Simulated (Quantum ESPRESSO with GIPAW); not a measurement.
# Solid-state NMR of CuCl by GIPAW

Wanted: NMR shieldings for each site of CuCl.

Method: DFT, PBEsol, plane-wave PAW (pslibrary 1.0.0 recipes), scalar-relativistic, GIPAW; a patched development version of the program, in Quantum ESPRESSO with GIPAW 8.0dev (patched build).

**1. The starting structure**

The structure is trigonal, space group R3m (No. 160). Conventional cell: a = 3.834 Å, b = 3.834 Å, c = 9.206 Å, α = 90.00°, β = 90.00°, γ = 120.00°. Nearest to Cu lie 4 Cl at 2.33 to 2.34 Å. Nearest to Cl lie 4 Cu at 2.33 to 2.34 Å. Farther neighbours and most contacts between anions are not listed.

The cell is a computed entry of the Materials Project; it need not be the form that is stable at ambient conditions.

This structure had its atoms relaxed beforehand (DFT, PBEsol, plane-wave PAW (pslibrary 1.0.0 recipes), Quantum ESPRESSO with GIPAW), starting from the database entry, since shieldings follow bond lengths closely.

**2. Self-consistent run**

The shielding is a linear response of the occupied states, which this run provides. It is converged far beyond what an energy needs, since the response uses the wavefunctions themselves. No empty states are asked for: the response is solved without them. The mesh has a spacing of 0.15 Å⁻¹ at most. The PAW files were made with ld1.x from the pslibrary 1.0.0 recipes, with GIPAW reconstruction switched on.

The input, scf.in:

```
&control
  calculation = 'scf'
  prefix = 'x'
  outdir = './tmp/'
  pseudo_dir = './'
/
&system
  ibrav = 0
  nat = 2
  ntyp = 2
  ecutwfc = 55
  ecutrho = 330
  nbnd = 9
/
&electrons
  conv_thr = 1.0d-10
  mixing_beta = 0.7
  electron_maxstep = 100
/
ATOMIC_SPECIES
  Cu 63.546 Cu.pbesol-dn-kjpaw_psl.1.0.0-gipaw.UPF
  Cl 35.450 Cl.pbesol-n-kjpaw_psl.1.0.0-gipaw.UPF
CELL_PARAMETERS angstrom
  1.91715899 1.10687226 3.06855951
  -1.91715899 1.10687226 3.06855951
  0.00000000 -2.21374452 3.06855951
ATOMIC_POSITIONS crystal
  Cu 0.98944655 0.98944655 0.98944655
  Cl 0.24355345 0.24355345 0.24355345
K_POINTS automatic
  14 14 14 0 0 0
```

The run is started by

```console
$ mpirun -np 4 pw.x -nk 4 -in scf.in > scf.out
```

The program printed:

```text
using ibrav=0 with symmetry is DISCOURAGED, use correct ibrav instead

     bravais-lattice index     =            0
     lattice parameter (alat)  =       7.1502  a.u.
     unit-cell volume          =     263.6562 (a.u.)^3
     number of atoms/cell      =            2
     number of atomic types    =            2
     number of electrons       =        18.00
     number of Kohn-Sham states=            9
     kinetic-energy cutoff     =      55.0000  Ry
     charge density cutoff     =     330.0000  Ry
     scf convergence threshold =      1.0E-10
     mixing beta               =       0.7000
     number of iterations used =            8  plain     mixing
     Exchange-correlation= SLA-PW-PSX-PSC
                           (   1   4  10   8   0   0   0)
[...]
Cu               11.00    63.54600     Cu( 1.00)
     Cl                7.00    35.45000     Cl( 1.00)

      6 Sym. Ops. (no inversion) found
[...]
number of k points=   288

     Number of k-points >= 100: set verbosity='high' to print them.

     Dense  grid:    26721 G-vectors     FFT dimensions: (  45,  45,  45)

     Smooth grid:    14493 G-vectors     FFT dimensions: (  36,  36,  36)

     Initial potential from superposition of free atoms

     starting charge      17.9998, renormalised to      18.0000
     Starting wfcs are   13 randomized atomic wfcs

     Self-consistent Calculation

     iteration #  1     ecut=    55.00 Ry     beta= 0.70
     Davidson diagonalization with overlap
     ethr =  1.00E-02,  avg # of iterations =  1.0

     Threshold (ethr) on eigenvalues was too large:
     Diagonalizing with lowered threshold

     Davidson diagonalization with overlap
     ethr =  3.29E-04,  avg # of iterations =  3.1

     total energy              =    -288.36825638 Ry
     estimated scf accuracy    <       0.03719999 Ry

     iteration #  2     ecut=    55.00 Ry     beta= 0.70
     Davidson diagonalization with overlap
     ethr =  2.07E-04,  avg # of iterations =  5.4

     total energy              =    -288.35734940 Ry
     estimated scf accuracy    <       0.20353820 Ry

     iteration #  3     ecut=    55.00 Ry     beta= 0.70
[...]
total energy              =    -288.39051734 Ry
     estimated scf accuracy    <       0.00041246 Ry

[...]
total energy              =    -288.39121508 Ry
[...]
iteration # 12     ecut=    55.00 Ry     beta= 0.70
     Davidson diagonalization with overlap
     ethr =  1.29E-12,  avg # of iterations =  2.2

     total energy              =    -288.39121508 Ry
     estimated scf accuracy    <          2.3E-10 Ry

     iteration # 13     ecut=    55.00 Ry     beta= 0.70
     Davidson diagonalization with overlap
     ethr =  1.29E-12,  avg # of iterations =  3.0

     End of self-consistent calculation
     [one-electron energies left out]

!    total energy              =    -288.39121508 Ry
     total all-electron energy =     -4228.976709 Ry
     estimated scf accuracy    <          4.9E-12 Ry

     The total energy is the sum of the following terms:
     one-electron contribution =     -62.60161046 Ry
     hartree contribution      =      49.54065776 Ry
     xc contribution           =     -54.93172647 Ry
     ewald contribution        =     -88.71571691 Ry
     one-center paw contrib.   =    -131.68281899 Ry

     convergence has been achieved in  13 iterations
[...]
JOB DONE.
```

Wall time 49 s (4 MPI ranks of Arm Neoverse V1, shared host); peak memory 0.47 GiB.

It converged in 13 cycles to an estimated accuracy of 5e-12 Ry, on 288 irreducible k-points.

**3. Magnetic response**

A uniform field breaks periodicity, so gipaw.x applies it as a wave of small q and takes the limit. It solves for the first-order states, builds the induced current and gets the field at each nucleus by Biot–Savart; the PAW spheres add what the smooth waves miss near the nuclei. pawproj makes the reconstruction use the PAW data sets' own projectors.

The input, nmr.in:

```
&inputgipaw
  job = 'nmr'
  prefix = 'x'
  tmp_dir = './tmp/'
  restart_mode = 'from_scratch'
  verbosity = 'low'
  q_gipaw = 0.01
  spline_ps = .true.
  conv_threshold = 1.0d-11
  use_nmr_macroscopic_shape = .false.
  pawproj(1) = .true.
  pawproj(2) = .true.
/
```

The run is started by

```console
$ mpirun -np 4 gipaw.x -in nmr.in > nmr.out
```

The program printed:

```text
[banner, memory and clock lines left out]
[a note of our patched build left out]

     Parallelizing q-star over 1 images

     IMPORTANT: XC functional enforced from input :
     Exchange-correlation= PBESOL
                           (   1   4  10   8   0   0   0)
     Any further DFT definition will be discarded
     Please, verify this is what you really want

[...]
WARNING: some symmetry operations do not permute x, y and z, so the susceptibility and the shape term are
     wrong: all shieldings move alike (in wurtzite BN nosym gave 13 and 6 ppm more at 3 and 6 points an axis).
     Run pw.x with nosym, and raise the mesh until the susceptibility stays

     alpha_pv=     34.1454 eV

     spline_ps is .false., expect some extrapolation errors

     q-space interpolation up to    66.00 Rydberg

     GIPAW job: nmr
     NMR macroscopic correction: no
[...]
Computing the magnetic susceptibility     isolve=0    ethr=  0.1000E-10
     Starting from scratch
     k-point #    1 of   288      pool #  1    cpu time:       0.9
[...]
End of magnetic susceptibility calculation

     f-sum rule (1st term):
           -12.7448         -0.0000          0.0000
            -0.0000        -12.7448         -0.0000
             0.0000         -0.0000        -12.7423

     f-sum rule (2nd term):
            -0.1557         -0.0000         -0.0000
             0.0000         -0.1557         -0.0000
            -0.0000         -0.0000         -0.1579

     f-sum rule (should be   -12.8996):
           -12.9005         -0.0000          0.0000
            -0.0000        -12.9005         -0.0000
             0.0000         -0.0000        -12.9003

[... susceptibilities left out ...]
     Contributions to the NMR chemical shifts: -------------------------------

     Macroscopic shape contribution in ppm:                    0.00
             0.0000          0.0000          0.0000
             0.0000          0.0000          0.0000
             0.0000          0.0000          0.0000

     Core contribution in ppm:

     Atom  1  Cu  pos: ( -0.000000  0.000000  2.407279)  core sigma:        2187.60
     Atom  2  Cl  pos: (  0.000000  0.000000  0.592554)  core sigma:        1049.87

     Bare contribution in ppm:

     Atom  1  Cu  pos: ( -0.000000  0.000000  2.407279)  bare sigma:          -0.21
[...]
Atom  2  Cl  pos: (  0.000000  0.000000  0.592554)  bare sigma:          75.38
[...]
Diamagnetic contribution in ppm:

     Atom  1  Cu  pos: ( -0.000000  0.000000  2.407279)  dia sigma:         189.24
[...]
Atom  2  Cl  pos: (  0.000000  0.000000  0.592554)  dia sigma:          -7.96
[...]
Paramagnetic contribution in ppm:

     Atom  1  Cu  pos: ( -0.000000  0.000000  2.407279)  para sigma:         512.60
[...]
Atom  2  Cl  pos: (  0.000000  0.000000  0.592554)  para sigma:        -294.32
[...]
Paramagnetic US occ-occ contribution in ppm:

     Atom  1  Cu  pos: ( -0.000000  0.000000  2.407279)  para_oo sigma:          -2.57
[...]
Atom  2  Cl  pos: (  0.000000  0.000000  0.592554)  para_oo sigma:           2.82
[...]
Paramagnetic US L_R Q_R contribution in ppm:

     Atom  1  Cu  pos: ( -0.000000  0.000000  2.407279)  para_lq sigma:       -2522.04
[...]
Atom  2  Cl  pos: (  0.000000  0.000000  0.592554)  para_lq sigma:         194.99
[...]
Total NMR chemical shifts in ppm: ---------------------------------------
     (adopting the Simpson convention for anisotropy and asymmetry)-----------

     Atom  1  Cu  pos: ( -0.000000  0.000000  2.407279)  Total sigma:         364.61
           388.3581         -0.0000         -0.0000
            -0.0000        388.3581          0.0000
            -0.0000          0.0000        317.1282

     Cu      1    anisotropy:    -71.23    eta:    0.0000
[...]
Atom  2  Cl  pos: (  0.000000  0.000000  0.592554)  Total sigma:        1020.78
          1019.5563          0.0000          0.0000
            -0.0000       1019.5563          0.0000
             0.0000          0.0000       1023.2282

     Cl      2    anisotropy:      3.67    eta:    0.0000
[...]
```

Elapsed: 12 min, on 4 MPI ranks; peak memory 0.27 GiB.

The f-sum rule is met to 9.0e-4 of 12.9 (0.007 %). Converged shieldings require that this miss be small, but a small miss does not prove them. gipaw.x warns that with these symmetry operations the susceptibility and the shape term are unreliable; the other terms are not touched.

From the symmetric part of each tensor, with principal values σ11 ≤ σ22 ≤ σ33: σ_iso is their mean, the span is σ33 − σ11 and the skew 3(σ_iso − σ22)/span. (gipaw.x prints an anisotropy in another convention.)

| site | atom no. | atoms in cell | σ_iso (ppm) | span (ppm) | skew |
| --- | --- | --- | --- | --- | --- |
| Cu | 1 | 1 | 365 | 71 | -1.00 |
| Cl | 2 | 1 | 1020.8 | 3.7 | 1.00 |

The macroscopic shape term is switched off. For a spherical sample the valence susceptibility of this run would add about 11 ppm to every site, a rough estimate, since the susceptibility converges slowly and lacks part of the PAW terms, above all in hexagonal and trigonal cells. Differences within the crystal don't depend on it, but shieldings of different compounds can't be compared to better than a few ppm without it.

An axis of order three or more runs through Cu and Cl, so two principal values coincide and the skew is ±1. In this run the largest span is that of Cu (site symmetry 3m), with principal values 317, 388 and 388 ppm.

35Cl and 63Cu also have a quadrupolar coupling here. It is not given: on PAW files the efg job of this gipaw.x leaves out the augmentation charge of neighbouring atoms and can miss by tens of per cent.

**4. NMR parameters by site**

Spectra are read against a reference compound, and shifts rise as shieldings fall. A slope other than one corrects for the functional's tendency to overstate or understate differences of shielding.

To turn shieldings into shifts, lines fitted to measured solids are used. 35Cl: δ = (912.3 − σ) / 1.102, zero at aqueous Cl-, fitted to 4 measured values, from AlCl3, KCl, LiCl and NaCl, with a scatter of 2.9 ppm r.m.s. (this compound left out), with σ taken with the shape term of a sphere (11.5 ppm here). Kinds of site that fitted badly were split off after the misses were seen, so the scatter is that of the points kept.

Covalently bonded atoms count as neighbours within 1.18 times the sum of their radii. Otherwise a cation's neighbours lie within 1.2 times its shortest bond (1.3 for large cations, each anion's radius taken off where they differ), and an anion's are the cations that count it.

| site | atom no. | atoms in cell | surroundings | bonds (Å) | δ_iso (ppm) |
| --- | --- | --- | --- | --- | --- |
| Cu | 1 | 1 | CuCl4 | 2.33 to 2.34 | - |
| Cl | 2 | 1 | bound to Cu4 | 2.33 to 2.34 | -108.9 |

**5. What came out**

| Item | Value |
| --- | --- |
| 35Cl shift | -108.9 ppm |
| 63Cu shielding without shape term | 365 ppm |

What this shows: 35Cl has one site (bound to Cu4), with isotropic shift -108.9 ppm. No sound run at another cutoff or mesh is at hand, so convergence rests on the f-sum rule and on experience with these files. This build of gipaw.x prints that it is not audited and that its numbers are no references by themselves. It also reports spline_ps as false although the input sets it; why was not traced. The sphere term behind these shifts is unreliable in hexagonal and trigonal cells, by up to a few ppm.

[Banner, clock, file and message-heading lines were taken out of the pw.x and gipaw.x logs.]

[Logs are printed without paths, hosts, clocks, repeated set-up lines and the standing remarks that a program may print on its own settings, such as how far it seeks lower states.]

[Hosts, paths, dates, database ids (printed as entryN), source tags and the programs' standing remarks are cut or masked in the printed files.]

[Where no reference line passes its bar on scatter, no shift is given, so a measured shift of this compound may stand uncompared.]
